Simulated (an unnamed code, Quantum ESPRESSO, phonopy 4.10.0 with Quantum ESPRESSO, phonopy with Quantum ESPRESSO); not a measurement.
# CaS (Oldhamite): what a setting does to phonons from forces, part 2 of 2

Which setting is enough for the force constants of CaS (Oldhamite)?

Quantum ESPRESSO 7.5; DFT PBE, scalar-relativistic, plane waves, PseudoDojo norm-conserving pseudopotentials (first level; the others are named where they enter).

So far, highest optical zone-centre mode (no LO-TO term) (cm⁻¹): step 5 (force constants by phonopy, k mesh 11×11×11) 215; step 7 (k-mesh 3×3×3) 198.

The database entry behind the starting cell differs from later determinations by our own check (0.1 to 0.3 % short, probably kX units), so it need not match the best structure at ambient conditions.

### 10. From forces to phonons, k mesh 4×4×4

Input file phonons.py:

```python
import numpy as np
import phonopy

ph = phonopy.load('phonopy_disp.yaml', produce_fc=False, is_nac=False)
f = np.load('forces.npy')
ph.forces = f - f.mean(axis=1, keepdims=True)
ph.produce_force_constants()
ph.symmetrize_force_constants()
ph.run_qpoints([[0, 0, 0]])
print('THz', np.round(ph.qpoints.frequencies[0], 3))
ph.set_irreps([0, 0, 0], degeneracy_tolerance=0.05)
ph.show_irreps()
```

Started as:

```bash
$ python phonons.py
```

The log of the run:

```text
THz [-0.     0.     0.     6.336  6.336  6.336]

-------------------------------
  Irreducible representations
-------------------------------
q-point: [0. 0. 0.]
Point group: m-3m
Point group at q-point: m-3m

Original rotation matrices:

     1         2         3         4         5         6
 --------  --------  --------  --------  --------  --------
  1  0  0  -1  0  0   1  1  1  -1 -1 -1   0  1  0   0 -1  0
  0  1  0   0 -1  0   0  0 -1   0  0  1   1  0  0  -1  0  0
  0  0  1   0  0 -1  -1  0  0   1  0  0  -1 -1 -1   1  1  1

     7         8         9        10        11        12
 --------  --------  --------  --------  --------  --------
[...]
13        14        15        16        17        18
 --------  --------  --------  --------  --------  --------
[...]
37        38        39        40        41        42
[...]
43        44        45        46        47        48
[...]
Transformation matrix:

-0.500  0.000 -0.500
 0.000  0.500  0.500
 0.500  0.500  0.000

[...]
C4        S4       C4^2       sgh       C2        sgd
[...]
C4^2       sgh       C2        sgd       C3        S6
[...]
C2        sgd       C3        S6        C4        S4
[...]
C3        S6        C2        sgd       C3        S6
[...]
C4        S4        C3        S6        C4        S4
[...]
C3        S6        C2        sgd       C3        S6
 --------  --------  --------  --------  --------  --------
[...]
C2        sgd       C3        S6        C4        S4
 --------  --------  --------  --------  --------  --------
[...]
0  0 -1   0  0  1   0  0 -1   0  0  1   0  0 -1   0  0  1
  0 -1  0   0  1  0  -1  0  0   1  0  0   0  1  0   0 -1  0

Character table:

  1 (   0.000): T1u
    ( 3,   0.0) ( 3, 180.0) ( 1,   0.0) ( 1, 180.0) ( 1, 180.0) ( 1,   0.0)
    ( 1,   0.0) ( 1, 180.0) ( 1, 180.0) ( 1,   0.0) ( 1, 180.0) ( 1,   0.0)
    ( 1, 180.0) ( 1,   0.0) ( 1, 180.0) ( 1,   0.0) ( 0,   0.0) ( 0,   0.0)
[...]
4 (   6.336): T1u
[...]
( 0,   0.0) ( 0,   0.0) ( 1, 180.0) ( 1,   0.0) ( 0,   0.0) ( 0,   0.0)
    ( 1, 180.0) ( 1,   0.0) ( 0,   0.0) ( 0,   0.0) ( 1,   0.0) ( 1, 180.0)
```

The highest optical mode goes from 215 cm⁻¹ in the first run to 211 cm⁻¹ in the same cell.

### 11. The two compared: Quantum ESPRESSO PBE PseudoDojo 56 (own cell), k 11x11x11 and Quantum ESPRESSO PBE PseudoDojo 56, k 4x4x4

Numbers from this step:

```
root-mean-square difference : 3.76 cm⁻¹
largest difference          : 3.76 cm⁻¹
```

Optical modes, paired by symmetry label. Frequencies side by side, by row:

| q (reciprocal lattice) | mode | Quantum ESPRESSO PBE PseudoDojo 56 (own cell), k 11x11x11 (cm⁻¹) | Quantum ESPRESSO PBE PseudoDojo 56, k 4x4x4 (cm⁻¹) |
| --- | --- | --- | --- |
| 0 0 0 | 4 | 215.1 | 211.3 |
| 0 0 0 | 5 | 215.1 | 211.3 |
| 0 0 0 | 6 | 215.1 | 211.3 |

The largest difference on the solved modes is 3.8 cm⁻¹, 1.7 % of the first level's highest frequency, on a mode that goes from 215 to 211 cm⁻¹.

### 12. Forces on displaced atoms, k mesh 6×6×6

Input file forces.py:

```python
import os
import numpy as np
from ase.io import read, write
from ase.calculators.espresso import Espresso, EspressoProfile
from glob import glob

def calculator(label):
    return Espresso(profile=EspressoProfile(command='mpirun -n 2 pw.x -nk 2', pseudo_dir=os.path.abspath('pseudo')), directory=label,
                    pseudopotentials={'Ca': 'Ca.upf', 'S': 'S.upf'}, kpts=(6, 6, 6),
                    input_data=dict(ecutwfc=56.0, ecutrho=224.0, occupations='smearing', smearing='gaussian', degauss=0.002, conv_thr=1e-10,
                                    mixing_beta=0.7, electron_maxstep=200, tprnfor=True, tstress=False))

forces = []
for name in sorted(glob('POSCAR-*')):
    atoms = read(name, format='vasp')
    atoms.calc = calculator(name.replace('POSCAR', 'disp'))
    forces.append(atoms.get_forces())
    print(name, 'energy', round(atoms.get_potential_energy(), 6), 'eV  largest force', round(float(abs(forces[-1]).max()), 5), 'eV/A', flush=True)
np.save('forces.npy', np.array(forces))
```

Input file POSCAR:

```
Ca S 
 1.0000000000000000
    -2.8548681000000014    0.0000000000000000    2.8548681000000031
     0.0000000000000000    2.8548681000000027    2.8548681000000027
    -2.8548681000000014    2.8548681000000031    0.0000000000000000
 Ca  S  
   1   1
Direct
  0.0000000000000000  0.0000000000000000 -0.0000000000000000
  0.5000000000000000  0.4999999999999999  0.5000000000000000
```

Input file displace.py:

```python
import phonopy
from phonopy.interface.calculator import read_crystal_structure, write_supercells_with_displacements

cell, info = read_crystal_structure('POSCAR', interface_mode='vasp')
ph = phonopy.Phonopy(cell, supercell_matrix=[1, 1, 1], primitive_matrix='P')
ph.generate_displacements(distance=0.02)
write_supercells_with_displacements('vasp', ph.supercell, ph.supercells_with_displacements)
ph.save('phonopy_disp.yaml')
print(len(ph.supercells_with_displacements), 'displaced supercells of', len(ph.supercell), 'atoms')
```

Started as:

```bash
$ python displace.py
$ python forces.py
```

The log of the run:

```text
POSCAR-001 energy -1357.165843 eV  largest force 0.04275 eV/A
POSCAR-002 energy -1357.165843 eV  largest force 0.04276 eV/A
```

The largest force component is 0.043 eV/Å.

### 13. Force constants by phonopy, k mesh 6×6×6

phonons.py is that of step 10.

Started as:

```bash
$ python phonons.py
```

The log of the run:

```text
THz [-0.    0.    0.    6.44  6.44  6.44]

-------------------------------
  Irreducible representations
-------------------------------
q-point: [0. 0. 0.]
Point group: m-3m
Point group at q-point: m-3m

Original rotation matrices:

     1         2         3         4         5         6
 --------  --------  --------  --------  --------  --------
  1  0  0  -1  0  0   1  1  1  -1 -1 -1   0  1  0   0 -1  0
  0  1  0   0 -1  0   0  0 -1   0  0  1   1  0  0  -1  0  0
  0  0  1   0  0 -1  -1  0  0   1  0  0  -1 -1 -1   1  1  1

     7         8         9        10        11        12
 --------  --------  --------  --------  --------  --------
[...]
13        14        15        16        17        18
 --------  --------  --------  --------  --------  --------
[...]
37        38        39        40        41        42
[...]
43        44        45        46        47        48
[...]
Transformation matrix:

-0.500  0.000 -0.500
 0.000  0.500  0.500
 0.500  0.500  0.000

Rotation matrices after transformation matrix:

[...]
C4        S4       C4^2       sgh       C2        sgd
[...]
C4^2       sgh       C2        sgd       C3        S6
[...]
C2        sgd       C3        S6        C4        S4
[...]
C3        S6        C2        sgd       C3        S6
[...]
C4        S4        C3        S6        C4        S4
[...]
C3        S6        C2        sgd       C3        S6
 --------  --------  --------  --------  --------  --------
[...]
C2        sgd       C3        S6        C4        S4
 --------  --------  --------  --------  --------  --------
[...]
0  0 -1   0  0  1   0  0 -1   0  0  1   0  0 -1   0  0  1
  0 -1  0   0  1  0  -1  0  0   1  0  0   0  1  0   0 -1  0

Character table:

  1 (  -0.000): T1u
    ( 3,   0.0) ( 3, 180.0) ( 1,   0.0) ( 1, 180.0) ( 1, 180.0) ( 1,   0.0)
    ( 1,   0.0) ( 1, 180.0) ( 1, 180.0) ( 1,   0.0) ( 1, 180.0) ( 1,   0.0)
    ( 1, 180.0) ( 1,   0.0) ( 1, 180.0) ( 1,   0.0) ( 0,   0.0) ( 0,   0.0)
[...]
4 (   6.440): T1u
[...]
( 0,   0.0) ( 0,   0.0) ( 1, 180.0) ( 1,   0.0) ( 0,   0.0) ( 0,   0.0)
    ( 1, 180.0) ( 1,   0.0) ( 0,   0.0) ( 0,   0.0) ( 1,   0.0) ( 1, 180.0)
```

The highest optical mode goes from 215.1 cm⁻¹ in the first run to 214.8 cm⁻¹ in the same cell.

### 14. The two compared: Quantum ESPRESSO PBE PseudoDojo 56 (own cell), k 11x11x11 and Quantum ESPRESSO PBE PseudoDojo 56, k 6x6x6

Modes are paired by rank here, not by symmetry.

Numbers from this step:

```yaml
root_mean_square_difference: 0.26 cm⁻¹
largest_difference: 0.26 cm⁻¹
```

Mode numbers are those of the first run; the acoustic modes at Γ are left out. Frequencies side by side, by row:

| q (reciprocal lattice) | mode | Quantum ESPRESSO PBE PseudoDojo 56 (own cell), k 11x11x11 (cm⁻¹) | Quantum ESPRESSO PBE PseudoDojo 56, k 6x6x6 (cm⁻¹) |
| --- | --- | --- | --- |
| 0 0 0 | 4 | 215.1 | 214.8 |
| 0 0 0 | 5 | 215.1 | 214.8 |
| 0 0 0 | 6 | 215.1 | 214.8 |

The largest difference on the solved modes is 0.26 cm⁻¹, 0.12 % of the first level's highest frequency.

### 15. Forces on displaced atoms, k mesh 8×8×8

forces.py: that of step 12 with these lines changed.

```diff
@@ -8,3 +8,3 @@
     return Espresso(profile=EspressoProfile(command='mpirun -n 2 pw.x -nk 2', pseudo_dir=os.path.abspath('pseudo')), directory=label,
-                    pseudopotentials={'Ca': 'Ca.upf', 'S': 'S.upf'}, kpts=(6, 6, 6),
+                    pseudopotentials={'Ca': 'Ca.upf', 'S': 'S.upf'}, kpts=(8, 8, 8),
                     input_data=dict(ecutwfc=56.0, ecutrho=224.0, occupations='smearing', smearing='gaussian', degauss=0.002, conv_thr=1e-10,
```

POSCAR is that of step 12.

displace.py is that of step 12.

Started as:

```bash
$ python displace.py
$ python forces.py
```

The log of the run:

```text
POSCAR-001 energy -1357.166189 eV  largest force 0.04284 eV/A
POSCAR-002 energy -1357.166189 eV  largest force 0.04284 eV/A
```

The largest force component is 0.043 eV/Å.

### 16. Force constants by phonopy, k mesh 8×8×8

phonons.py is that of step 13.

Started as:

```bash
$ python phonons.py
```

The log of the run:

```text
THz [-0.     0.     0.     6.447  6.447  6.447]

-------------------------------
  Irreducible representations
-------------------------------
q-point: [0. 0. 0.]
Point group: m-3m
Point group at q-point: m-3m

Original rotation matrices:

     1         2         3         4         5         6
 --------  --------  --------  --------  --------  --------
  1  0  0  -1  0  0   1  1  1  -1 -1 -1   0  1  0   0 -1  0
  0  1  0   0 -1  0   0  0 -1   0  0  1   1  0  0  -1  0  0
  0  0  1   0  0 -1  -1  0  0   1  0  0  -1 -1 -1   1  1  1

     7         8         9        10        11        12
 --------  --------  --------  --------  --------  --------
[...]
13        14        15        16        17        18
 --------  --------  --------  --------  --------  --------
[...]
37        38        39        40        41        42
[...]
43        44        45        46        47        48
[...]
Transformation matrix:

-0.500  0.000 -0.500
 0.000  0.500  0.500
 0.500  0.500  0.000

[...]
C4        S4       C4^2       sgh       C2        sgd
[...]
C4^2       sgh       C2        sgd       C3        S6
[...]
C2        sgd       C3        S6        C4        S4
[...]
C3        S6        C2        sgd       C3        S6
[...]
C4        S4        C3        S6        C4        S4
[...]
C3        S6        C2        sgd       C3        S6
 --------  --------  --------  --------  --------  --------
[...]
C2        sgd       C3        S6        C4        S4
 --------  --------  --------  --------  --------  --------
[...]
0  0 -1   0  0  1   0  0 -1   0  0  1   0  0 -1   0  0  1
  0 -1  0   0  1  0  -1  0  0   1  0  0   0  1  0   0 -1  0

Character table:

  1 (  -0.000): T1u
    ( 3,   0.0) ( 3, 180.0) ( 1,   0.0) ( 1, 180.0) ( 1, 180.0) ( 1,   0.0)
    ( 1,   0.0) ( 1, 180.0) ( 1, 180.0) ( 1,   0.0) ( 1, 180.0) ( 1,   0.0)
    ( 1, 180.0) ( 1,   0.0) ( 1, 180.0) ( 1,   0.0) ( 0,   0.0) ( 0,   0.0)
[...]
4 (   6.447): T1u
[...]
( 0,   0.0) ( 0,   0.0) ( 1, 180.0) ( 1,   0.0) ( 0,   0.0) ( 0,   0.0)
    ( 1, 180.0) ( 1,   0.0) ( 0,   0.0) ( 0,   0.0) ( 1,   0.0) ( 1, 180.0)
```

The highest optical mode goes from 215.1 cm⁻¹ in the first run to 215.1 cm⁻¹ in the same cell.

### 17. The two compared: Quantum ESPRESSO PBE PseudoDojo 56 (own cell), k 11x11x11 and Quantum ESPRESSO PBE PseudoDojo 56, k 8x8x8

Modes are paired by rank here, not by symmetry.

Worked out from the results:

```yaml
root_mean_square_difference: 0.04 cm⁻¹
largest_difference: 0.04 cm⁻¹
```

Mode numbers are those of the first run; the acoustic modes at Γ are left out. Frequencies side by side, by row:

| q (reciprocal lattice) | mode | Quantum ESPRESSO PBE PseudoDojo 56 (own cell), k 11x11x11 (cm⁻¹) | Quantum ESPRESSO PBE PseudoDojo 56, k 8x8x8 (cm⁻¹) |
| --- | --- | --- | --- |
| 0 0 0 | 4 | 215.1 | 215.1 |
| 0 0 0 | 5 | 215.1 | 215.1 |
| 0 0 0 | 6 | 215.1 | 215.1 |

The largest difference on the solved modes is 0.04 cm⁻¹, 0.019 % of the first level's highest frequency.

### 18. The ladder

Results are set side by side.

Optical modes at the zone centre, no LO-TO term. Levels:

| level | volume (Å³/atom) | highest (cm⁻¹) | median (cm⁻¹) | lowest optical (cm⁻¹) | imaginary modes |
| --- | --- | --- | --- | --- | --- |
| Quantum ESPRESSO PBE PseudoDojo 56 (own cell), k 11x11x11 | 23.27 | 215.1 | 215.1 | 215.1 | 0 |
| Quantum ESPRESSO PBE PseudoDojo 56, k 3x3x3 | 23.27 | 198.2 | 198.2 | 198.2 | 0 |
| Quantum ESPRESSO PBE PseudoDojo 56, k 4x4x4 | 23.27 | 211.3 | 211.3 | 211.3 | 0 |
| Quantum ESPRESSO PBE PseudoDojo 56, k 6x6x6 | 23.27 | 214.8 | 214.8 | 214.8 | 0 |
| Quantum ESPRESSO PBE PseudoDojo 56, k 8x8x8 | 23.27 | 215.1 | 215.1 | 215.1 | 0 |

The highest mode spans 198.2 to 215.1 cm⁻¹ over the rows.

### 19. Results

| Property | Result |
| --- | --- |
| space group after relaxation | Fm-3m |
| highest and lowest optical mode, Quantum ESPRESSO PBE PseudoDojo 56 (own cell), k 11x11x11 | 215 and 215 cm⁻¹ |
| highest and lowest optical mode, Quantum ESPRESSO PBE PseudoDojo 56, k 3x3x3 | 198 and 198 cm⁻¹ |
| highest and lowest optical mode, Quantum ESPRESSO PBE PseudoDojo 56, k 4x4x4 | 211 and 211 cm⁻¹ |
| highest and lowest optical mode, Quantum ESPRESSO PBE PseudoDojo 56, k 6x6x6 | 215 and 215 cm⁻¹ |
| highest and lowest optical mode, Quantum ESPRESSO PBE PseudoDojo 56, k 8x8x8 | 215 and 215 cm⁻¹ |
| highest optical zone-centre mode (no LO-TO term) (first level) | 215.1 cm⁻¹ |

In words: Of the settings tried, k 6x6x6 and k 8x8x8 hold all modes within 2 cm⁻¹ of the first run, whose highest mode lies at 215 cm⁻¹. With Quantum ESPRESSO PBE the optical modes of CaS (Oldhamite) at the zone centre lie at 215 cm⁻¹, so it is stable at Γ. Without the LO-TO term the highest polar mode is the transverse one. No row of the table has an imaginary mode at the zone centre; other wavevectors were not solved. Against the first run, k 8x8x8 comes nearest (0.0 cm⁻¹ at most) and k 3x3x3 is farthest (16.8 cm⁻¹). The first run is the reference of this series, not a converged limit; all members share its relaxed cell. These are harmonic frequencies at zero temperature: anharmonic shifts and linewidths and thermal expansion are left out.

[Host names and launcher messages were left out of these logs when they were recorded.]

[Logs are printed without paths, hosts, clocks, repeated set-up lines and the standing remarks that a program may print on its own settings, such as how far it seeks lower states.]

[Hosts, paths, dates, database ids (printed as entryN), source tags and the programs' standing remarks are cut or masked in the printed files.]
